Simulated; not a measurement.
## Straining Bi2Te3 (Tellurobismuthite): density functionals against G0W0

Wanted: gap changes of Bi2Te3 (Tellurobismuthite) under several strains (per length; ions relaxed at each).

Main program and level: unnamed code; a semilocal functional, HSE06 and G0W0, plane waves, PAW.

Report form: the programs' logs are mostly left out.

## (1) Starting point

Symmetry: R-3m, No. 166, trigonal system. Conventional cell: a = 4.386 Å, b = 4.386 Å, c = 30.497 Å, α = 90.00°, β = 90.00°, γ = 120.00°. Bi has 6 Te at 3.07 to 3.25 Å nearest. Nearest to Te lie 6 Bi at 3.25 Å. Te has 3 Bi at 3.07 Å nearest. Farther neighbours and most contacts between anions are not listed.

The start is a cell from the Crystallography Open Database. Spin-orbit coupling is left out unless a step names it.

## (2) Unstrained: relaxing the ions

A relaxation at this level of theory: leftover forces would pass straight into the levels.

This step: DFT, PBE, plane waves, PAW; PAW set soft_1.

Input file input.yaml:

```yaml
crystal:
  lattice:
    - [2.193, 1.2661291403, 10.1656666667]
    - [-2.193, 1.2661291403, 10.1656666667]
    - [0.0, -2.5322582807, 10.1656666667]
  atoms:
    - { symbol: Bi, position: [0.4, 0.4, 0.4] }
    - { symbol: Bi, position: [0.6, 0.6, 0.6] }
    - { symbol: Te, position: [0.0, 0.0, 0.0] }
    - { symbol: Te, position: [0.2095, 0.2095, 0.2095] }
    - { symbol: Te, position: [0.7905, 0.7905, 0.7905] }
kpoints:
  mp_grid: { grid: [6, 6, 6] }
hamiltonian:
  xc: pbe
  pseudopotentials: { kind: paw, paw: { folder: soft_1 } }
scf:
  occupations: { method: fermi_dirac, width: 0.02 }
relax:
  f_tol: 0.01
```

On the command line:

```
$ dft run input.yaml --threads 2 --pin off --max-ram 73728MiB --backend cuda --events-out ev --progress --plain --runs-dir out --devices 1 --max-vram 13GiB
```

Wall time 10 s (1 × NVIDIA H100 80GB HBM3 (shared by 6 runs) with 2 threads of AMD EPYC 7R13 (Zen 3), shared host); peak memory 1 GiB.

Step by step:

| step | energy less that of the first step (eV) | largest force component (eV/Å) |
| --- | --- | --- |
| 1 | 0.0000 | 0.0383 |
| 2 | -0.0001 | 0.0326 |
| 3 | -0.0002 | 0.0007 |

The run keeps the 12 symmetry operations that it works with, so distortions that break them were not tested.

The relaxed structure:

```xyz
5
Lattice="2.1930 1.2661 10.1657 -2.1930 1.2661 10.1657 0.0000 -2.5323 10.1657" Properties=species:S:1:pos:R:3 pbc="T T T"
Bi    0.0000    0.0000   12.1980
Bi    0.0000    0.0000   18.2990
Te    0.0000    0.0000    0.0000
Te    0.0000    0.0000    6.3962
Te    0.0000    0.0000   24.1008
```

## (3) Unstrained: PBE

Input file input.yaml:

```yaml
crystal:
  lattice:
    - [2.193, 1.2661291403, 10.1656666667]
    - [-2.193, 1.2661291403, 10.1656666667]
    - [0.0, -2.5322582807, 10.1656666667]
  atoms:
    - { symbol: Bi, position: [0.3999724715, 0.3999724715, 0.3999724715] }
    - { symbol: Bi, position: [0.6000275285, 0.6000275285, 0.6000275285] }
    - { symbol: Te, position: [0.0, 0.0, 0.0] }
    - { symbol: Te, position: [0.2097306504, 0.2097306504, 0.2097306504] }
    - { symbol: Te, position: [0.7902693496, 0.7902693496, 0.7902693496] }
kpoints:
  mp_grid: { grid: [6, 6, 6] }
  band_path:
    path:
      - [0.0, 0.0, 0.0]
      - [0.5, 0.5, 0.5]
      - [0.82299161, 0.17700839, 0.5]
      - [0.5, -0.17700839, 0.17700839]
      - [0.5, 0.0, 0.0]
      - [0.3385042, -0.3385042, 0.0]
      - [0.6614958, 0.0, 0.3385042]
      - [0.5, 0.0, 0.5]
    npoints: 1
hamiltonian:
  xc: pbe
  pseudopotentials: { kind: paw, paw: { folder: soft_1 } }
scf:
  occupations: { method: fermi_dirac, width: 0.02 }
  n_extra_bands: 5
output:
  eigenvalues: true
  forces: true
  stress: true
```

Wall time 6.8 s (1 × NVIDIA H100 80GB HBM3 (shared by 6 runs) with 2 threads); peak memory 0.96 GiB.

Numbers from this step:

```yaml
pressure: 1.993 GPa
gap: 0.2936 eV
valence_top_at: Γ
conduction_bottom_at: Γ
least_direct_gap: 0.2936 eV
```

The gap is direct, at Γ.

## (4) Unstrained: G0W0

G0W0 replaces the xc potential by the self-energy, built once from these orbitals. Only a window of levels is corrected, while the sums run over the empty bands that the input names. This step takes PAW set soft_1 files.

This step: G0W0 on PBE, plane waves, PAW; PAW set soft_1.

input.yaml, the sections that differ from step 3:

```yaml
kpoints:
  mp_grid: { grid: [4, 4, 4] }
scf:
  occupations: { method: fixed }
gw:
  n_empty_bands: 637
  ecut_chi: 140
  qp_bands: [v2, c2]
  qp_kpoints: band_edges
  screening: { model: contour_deformation }
# crystal, hamiltonian: as in step 3
# output: removed
```

Elapsed: 90 s, on 1 × NVIDIA H100 80GB HBM3 (shared by 6 runs) with 2 threads; peak memory 2.5 GiB.

Numbers from this step:

* bands summed: 676
* RPA ε∞ on this mesh (eigenvalues): 46.06, 46.06, 52.42
* plane waves in the screening matrix: 655
* q-points in the mesh: 64
* G0W0 gap on the mesh: 0.4973 eV
* k of the valence top: 0, 0, 0
* k of the conduction bottom: 0, 0, 0
* starting gap on the mesh: 0.2989 eV
* Z at the valence top: 0.7525
* Z at the conduction bottom: 0.7705
* least direct G0W0 gap on the computed points: 0.4973 eV

The gap on the mesh goes from 0.30 eV to 0.50 eV, a correction of +0.20 eV. Between the two edge states, bare exchange in place of the xc potential would open the gap by 3.09 eV, and correlation takes back 2.89 eV.

## (5) Unstrained: HSE06

The screened hybrid is the usual rung above semilocal functionals: a quarter of exact exchange, cut off beyond a few ångström.

This step: DFT, HSE06, plane waves, PAW; PAW set soft_1.

Edit input.yaml of step 4 so:

```diff
@@ -13,4 +13,15 @@
   mp_grid: { grid: [4, 4, 4] }
+  band_path:
+    path:
+      - [0.0, 0.0, 0.0]
+      - [0.5, 0.5, 0.5]
+      - [0.82299161, 0.17700839, 0.5]
+      - [0.5, -0.17700839, 0.17700839]
+      - [0.5, 0.0, 0.0]
+      - [0.3385042, -0.3385042, 0.0]
+      - [0.6614958, 0.0, 0.3385042]
+      - [0.5, 0.0, 0.5]
+    npoints: 1
 hamiltonian:
-  xc: pbe
+  xc: hse06
   pseudopotentials: { kind: paw, paw: { folder: soft_1 } }
@@ -18,7 +29,8 @@
   occupations: { method: fixed }
-gw:
-  n_empty_bands: 637
-  ecut_chi: 140
-  qp_bands: [v2, c2]
-  qp_kpoints: band_edges
-  screening: { model: contour_deformation }
+  n_extra_bands: 5
+output:
+  eigenvalues: true
+  write_density: true
+  write_potential: true
+  elf: true
+  volumetric_format: npy
```

Run time: 37 s. Hardware: 1 × NVIDIA H100 80GB HBM3 (shared by 6 runs) with 2 threads; peak memory 1.9 GiB; 49 s of CPU time.

Numbers from this step:

```yaml
gap: 0.6449 eV
valence_top_at: Γ
conduction_bottom_at: Γ
least_direct_gap: 0.6449 eV
exact_exchange_fraction: 0.25
```

The gap stands +0.35 eV against PBE.

## (6) Hydrostatic +3.0 %: relaxing the ions

This step: DFT, PBE, plane waves, PAW; PAW set soft_1.

The cell differs from the one that the last finished run ended in (a 10.476 → 10.791 Å, b 10.476 → 10.791 Å, c 10.476 → 10.791 Å).

Input file input.yaml:

```yaml
crystal:
  lattice:
    - [2.25879, 1.3041130145, 10.4706366667]
    - [-2.25879, 1.3041130145, 10.4706366667]
    - [0.0, -2.6082260291, 10.4706366667]
  atoms:
    - { symbol: Bi, position: [0.3999724715, 0.3999724715, 0.3999724715] }
    - { symbol: Bi, position: [0.6000275285, 0.6000275285, 0.6000275285] }
    - { symbol: Te, position: [0.0, 0.0, 0.0] }
    - { symbol: Te, position: [0.2097306504, 0.2097306504, 0.2097306504] }
    - { symbol: Te, position: [0.7902693496, 0.7902693496, 0.7902693496] }
kpoints:
  mp_grid: { grid: [6, 6, 6] }
hamiltonian:
  xc: pbe
  pseudopotentials: { kind: paw, paw: { folder: soft_1 } }
scf:
  occupations: { method: fermi_dirac, width: 0.02 }
relax:
  f_tol: 0.01
```

The job ended after 7.1 s (1 × NVIDIA H100 80GB HBM3 (shared by 6 runs) with 2 threads; peak memory 1 GiB).

Step by step:

| step | energy less that of the first step (eV) | largest force component (eV/Å) |
| --- | --- | --- |
| 1 | 0.0000 | 0.4992 |
| 2 | -0.0589 | 0.2096 |
| 3 | -0.0697 | 0.0191 |
| 4 | -0.0698 | 0.0021 |

The run keeps the 12 symmetry operations that it works with, so distortions that break them were not tested.

The atoms that moved most (Å):

| atom | dx | dy | dz | length |
| --- | --- | --- | --- | --- |
| Te4 | 0.000 | 0.000 | 0.165 | 0.165 |
| Te5 | 0.000 | 0.000 | -0.165 | 0.165 |
| Bi2 | 0.000 | 0.000 | 0.068 | 0.068 |
| Bi1 | 0.000 | 0.000 | -0.068 | 0.068 |

Final coordinates:

```xyz
5
Lattice="2.2588 1.3041 10.4706 -2.2588 1.3041 10.4706 0.0000 -2.6082 10.4706" Properties=species:S:1:pos:R:3 pbc="T T T"
Bi    0.0000    0.0000   12.4961
Bi    0.0000    0.0000   18.9158
Te    0.0000    0.0000    0.0000
Te    0.0000    0.0000    6.7533
Te    0.0000    0.0000   24.6587
```

## (7) Hydrostatic +3.0 %: PBE

Input file input.yaml:

```yaml
crystal:
  lattice:
    - [2.25879, 1.3041130145, 10.4706366667]
    - [-2.25879, 1.3041130145, 10.4706366667]
    - [0.0, -2.6082260291, 10.4706366667]
  atoms:
    - { symbol: Bi, position: [0.3978132404, 0.3978132404, 0.3978132404] }
    - { symbol: Bi, position: [0.6021867596, 0.6021867596, 0.6021867596] }
    - { symbol: Te, position: [0.0, 0.0, 0.0] }
    - { symbol: Te, position: [0.2149903168, 0.2149903168, 0.2149903168] }
    - { symbol: Te, position: [0.7850096832, 0.7850096832, 0.7850096832] }
kpoints:
  mp_grid: { grid: [6, 6, 6] }
  band_path:
    path:
      - [0.0, 0.0, 0.0]
      - [0.5, 0.5, 0.5]
      - [0.82299161, 0.17700839, 0.5]
      - [0.5, -0.17700839, 0.17700839]
      - [0.5, 0.0, 0.0]
      - [0.3385042, -0.3385042, 0.0]
      - [0.6614958, 0.0, 0.3385042]
      - [0.5, 0.0, 0.5]
    npoints: 1
hamiltonian:
  xc: pbe
  pseudopotentials: { kind: paw, paw: { folder: soft_1 } }
scf:
  occupations: { method: fermi_dirac, width: 0.02 }
  n_extra_bands: 5
output:
  eigenvalues: true
  forces: true
  stress: true
```

Run time: 5.9 s. Hardware: 1 × NVIDIA H100 80GB HBM3 (shared by 6 runs) with 2 threads; peak memory 0.97 GiB.

This step gave:

- pressure: -0.6506 GPa
- gap: 0.3712 eV
- valence top at: Γ
- conduction bottom at: Γ
- least direct gap: 0.3712 eV

The gap is direct, at Γ.

## (8) Hydrostatic +3.0 %: G0W0

This step: G0W0 on PBE, plane waves, PAW; PAW set soft_1.

input.yaml, the sections that differ from step 7:

```yaml
kpoints:
  mp_grid: { grid: [4, 4, 4] }
scf:
  occupations: { method: fixed }
gw:
  n_empty_bands: 637
  ecut_chi: 140
  qp_bands: [v2, c2]
  qp_kpoints: band_edges
  screening: { model: contour_deformation }
# crystal, hamiltonian: as in step 7
# output: removed
```

It took 89 s on 1 × NVIDIA H100 80GB HBM3 (shared by 6 runs) with 2 threads; peak memory 2.7 GiB.

Numbers from this step:

```yaml
bands_summed: 676
rpa_eps_infinity_on_this_mesh_eigenvalues: 23.64, 31.52, 31.52
plane_waves_in_the_screening_matrix: 717
g0w0_gap_on_the_mesh: 0.6243 eV
k_of_the_valence_top: 0, 0, 0
k_of_the_conduction_bottom: 0, 0, 0
starting_gap_on_the_mesh: 0.3750 eV
least_direct_g0w0_gap_on_the_computed_points: 0.6243 eV
```

The gap on the mesh goes from 0.38 eV to 0.62 eV, a correction of +0.25 eV. Between the two edge states, bare exchange in place of the xc potential would open the gap by 3.55 eV, and correlation takes back 3.30 eV.

## (9) Hydrostatic +3.0 %: HSE06

This step: DFT, HSE06, plane waves, PAW; PAW set soft_1.

Edit input.yaml of step 8 so:

```diff
@@ -13,4 +13,15 @@
   mp_grid: { grid: [4, 4, 4] }
+  band_path:
+    path:
+      - [0.0, 0.0, 0.0]
+      - [0.5, 0.5, 0.5]
+      - [0.82299161, 0.17700839, 0.5]
+      - [0.5, -0.17700839, 0.17700839]
+      - [0.5, 0.0, 0.0]
+      - [0.3385042, -0.3385042, 0.0]
+      - [0.6614958, 0.0, 0.3385042]
+      - [0.5, 0.0, 0.5]
+    npoints: 1
 hamiltonian:
-  xc: pbe
+  xc: hse06
   pseudopotentials: { kind: paw, paw: { folder: soft_1 } }
@@ -18,7 +29,4 @@
   occupations: { method: fixed }
-gw:
-  n_empty_bands: 637
-  ecut_chi: 140
-  qp_bands: [v2, c2]
-  qp_kpoints: band_edges
-  screening: { model: contour_deformation }
+  n_extra_bands: 5
+output:
+  eigenvalues: true
```

Run time: 35 s. Hardware: 1 × NVIDIA H100 80GB HBM3 (shared by 6 runs) with 2 threads; peak memory 1.9 GiB; 51 s of CPU time.

This step gave:

```yaml
gap: 0.7688 eV
valence_top_at: Γ
conduction_bottom_at: Γ
least_direct_gap: 0.7688 eV
```

The gap stands +0.40 eV against PBE.

## (10) Hydrostatic +1.5 %: relaxing the ions

This step: DFT, PBE, plane waves, PAW; PAW set soft_1.

The cell differs from the one that the last finished run ended in (a 10.791 → 10.633 Å, b 10.791 → 10.633 Å, c 10.791 → 10.633 Å).

Input file input.yaml:

```yaml
crystal:
  lattice:
    - [2.225895, 1.2851210774, 10.3181516667]
    - [-2.225895, 1.2851210774, 10.3181516667]
    - [0.0, -2.5702421549, 10.3181516667]
  atoms:
    - { symbol: Bi, position: [0.3999724715, 0.3999724715, 0.3999724715] }
    - { symbol: Bi, position: [0.6000275285, 0.6000275285, 0.6000275285] }
    - { symbol: Te, position: [0.0, 0.0, 0.0] }
    - { symbol: Te, position: [0.2097306504, 0.2097306504, 0.2097306504] }
    - { symbol: Te, position: [0.7902693496, 0.7902693496, 0.7902693496] }
kpoints:
  mp_grid: { grid: [6, 6, 6] }
hamiltonian:
  xc: pbe
  pseudopotentials: { kind: paw, paw: { folder: soft_1 } }
scf:
  occupations: { method: fermi_dirac, width: 0.02 }
relax:
  f_tol: 0.01
output:
  write_density: true
  write_potential: true
  elf: true
  volumetric_format: npy
```

Run time: 7.6 s. Hardware: 1 × NVIDIA H100 80GB HBM3 (shared by 6 runs) with 2 threads; peak memory 1.1 GiB.

Relaxation path:

| step | energy less that of the first step (eV) | largest force component (eV/Å) |
| --- | --- | --- |
| 1 | 0.0000 | 0.2665 |
| 2 | -0.0147 | 0.1248 |
| 3 | -0.0169 | 0.0013 |
| 4 | -0.0169 | 0.0012 |

The run keeps the 12 symmetry operations that it works with, so distortions that break them were not tested.

The atoms that moved most (Å):

| atom | dx | dy | dz | length |
| --- | --- | --- | --- | --- |
| Te4 | 0.000 | 0.000 | 0.075 | 0.075 |
| Te5 | 0.000 | 0.000 | -0.075 | 0.075 |
| Bi2 | 0.000 | 0.000 | 0.029 | 0.029 |
| Bi1 | 0.000 | 0.000 | -0.029 | 0.029 |

The relaxed structure:

```xyz
5
Lattice="2.2259 1.2851 10.3182 -2.2259 1.2851 10.3182 0.0000 -2.5702 10.3182" Properties=species:S:1:pos:R:3 pbc="T T T"
Bi    0.0000    0.0000   12.3517
Bi    0.0000    0.0000   18.6027
Te    0.0000    0.0000    0.0000
Te    0.0000    0.0000    6.5676
Te    0.0000    0.0000   24.3869
```

## (11) Hydrostatic +1.5 %: PBE

Input file input.yaml:

```yaml
crystal:
  lattice:
    - [2.225895, 1.2851210774, 10.3181516667]
    - [-2.225895, 1.2851210774, 10.3181516667]
    - [0.0, -2.5702421549, 10.3181516667]
  atoms:
    - { symbol: Bi, position: [0.3990294643, 0.3990294643, 0.3990294643] }
    - { symbol: Bi, position: [0.6009705357, 0.6009705357, 0.6009705357] }
    - { symbol: Te, position: [0.0, 0.0, 0.0] }
    - { symbol: Te, position: [0.2121682374, 0.2121682374, 0.2121682374] }
    - { symbol: Te, position: [0.7878317626, 0.7878317626, 0.7878317626] }
kpoints:
  mp_grid: { grid: [6, 6, 6] }
  band_path:
    path:
      - [0.0, 0.0, 0.0]
      - [0.5, 0.5, 0.5]
      - [0.82299161, 0.17700839, 0.5]
      - [0.5, -0.17700839, 0.17700839]
      - [0.5, 0.0, 0.0]
      - [0.3385042, -0.3385042, 0.0]
      - [0.6614958, 0.0, 0.3385042]
      - [0.5, 0.0, 0.5]
    npoints: 1
hamiltonian:
  xc: pbe
  pseudopotentials: { kind: paw, paw: { folder: soft_1 } }
scf:
  occupations: { method: fermi_dirac, width: 0.02 }
  n_extra_bands: 5
output:
  eigenvalues: true
  forces: true
  stress: true
  write_density: true
  write_potential: true
  elf: true
  volumetric_format: npy
```

Run time: 4.6 s. Hardware: 1 × NVIDIA H100 80GB HBM3 (shared by 6 runs) with 2 threads; peak memory 1 GiB.

This step gave:

| Quantity | Value |
| --- | --- |
| pressure | 0.4462 GPa |
| gap | 0.3294 eV |
| valence top at | Γ |
| conduction bottom at | Γ |
| least direct gap | 0.3294 eV |

The gap is direct, at Γ.

## (12) Hydrostatic +1.5 %: G0W0

This step: G0W0 on PBE, plane waves, PAW; PAW set soft_1.

input.yaml, the sections that differ from step 11:

```yaml
kpoints:
  mp_grid: { grid: [4, 4, 4] }
scf:
  occupations: { method: fixed }
gw:
  n_empty_bands: 637
  ecut_chi: 140
  qp_bands: [v2, c2]
  qp_kpoints: band_edges
  screening: { model: contour_deformation }
# crystal, hamiltonian: as in step 11
# output: removed
```

Run time: 50 s. Hardware: 1 × NVIDIA H100 80GB HBM3 (shared by 6 runs) with 2 threads; peak memory 2.6 GiB; 80 s of CPU time.

Numbers from this step:

```
bands summed                                 : 676
RPA ε∞ on this mesh (eigenvalues)            : 35.12, 35.85, 35.85
plane waves in the screening matrix          : 673
G0W0 gap on the mesh                         : 0.5492 eV
k of the valence top                         : 0, 0, 0
k of the conduction bottom                   : 0, 0, 0
starting gap on the mesh                     : 0.3341 eV
least direct G0W0 gap on the computed points : 0.5492 eV
```

The gap on the mesh goes from 0.33 eV to 0.55 eV, a correction of +0.22 eV. Between the two edge states, bare exchange in place of the xc potential would open the gap by 3.30 eV, and correlation takes back 3.08 eV.

## (13) Hydrostatic +1.5 %: HSE06

This step: DFT, HSE06, plane waves, PAW; PAW set soft_1.

Edit input.yaml of step 12 so:

```diff
@@ -13,4 +13,15 @@
   mp_grid: { grid: [4, 4, 4] }
+  band_path:
+    path:
+      - [0.0, 0.0, 0.0]
+      - [0.5, 0.5, 0.5]
+      - [0.82299161, 0.17700839, 0.5]
+      - [0.5, -0.17700839, 0.17700839]
+      - [0.5, 0.0, 0.0]
+      - [0.3385042, -0.3385042, 0.0]
+      - [0.6614958, 0.0, 0.3385042]
+      - [0.5, 0.0, 0.5]
+    npoints: 1
 hamiltonian:
-  xc: pbe
+  xc: hse06
   pseudopotentials: { kind: paw, paw: { folder: soft_1 } }
@@ -18,7 +29,4 @@
   occupations: { method: fixed }
-gw:
-  n_empty_bands: 637
-  ecut_chi: 140
-  qp_bands: [v2, c2]
-  qp_kpoints: band_edges
-  screening: { model: contour_deformation }
+  n_extra_bands: 5
+output:
+  eigenvalues: true
```

Run time: 36 s. Hardware: 1 × NVIDIA H100 80GB HBM3 (shared by 6 runs) with 2 threads; peak memory 1.9 GiB; 50 s of CPU time.

Numbers from this step:

| Quantity | Value |
| --- | --- |
| gap | 0.7035 eV |
| valence top at | Γ |
| conduction bottom at | Γ |
| least direct gap | 0.7035 eV |

The gap stands +0.37 eV against PBE.

(Continued in part 2 of 2.)

[Paths, hosts, dates, memory and timing lines, banners, echoed tables and standing remarks are left out of the program output.]

[Logs are printed without paths, hosts, clocks, repeated set-up lines and the standing remarks that a program may print on its own settings, such as how far it seeks lower states.]

[Runs of the session that timed out or met a known fault of the program may be left out.]

[Cells called generated may have been cut or substituted from an entry of the Crystallography Open Database or the Materials Project.]

[Hosts, paths, dates, database ids (printed as entryN), source tags and the programs' standing remarks are cut or masked in the printed files.]
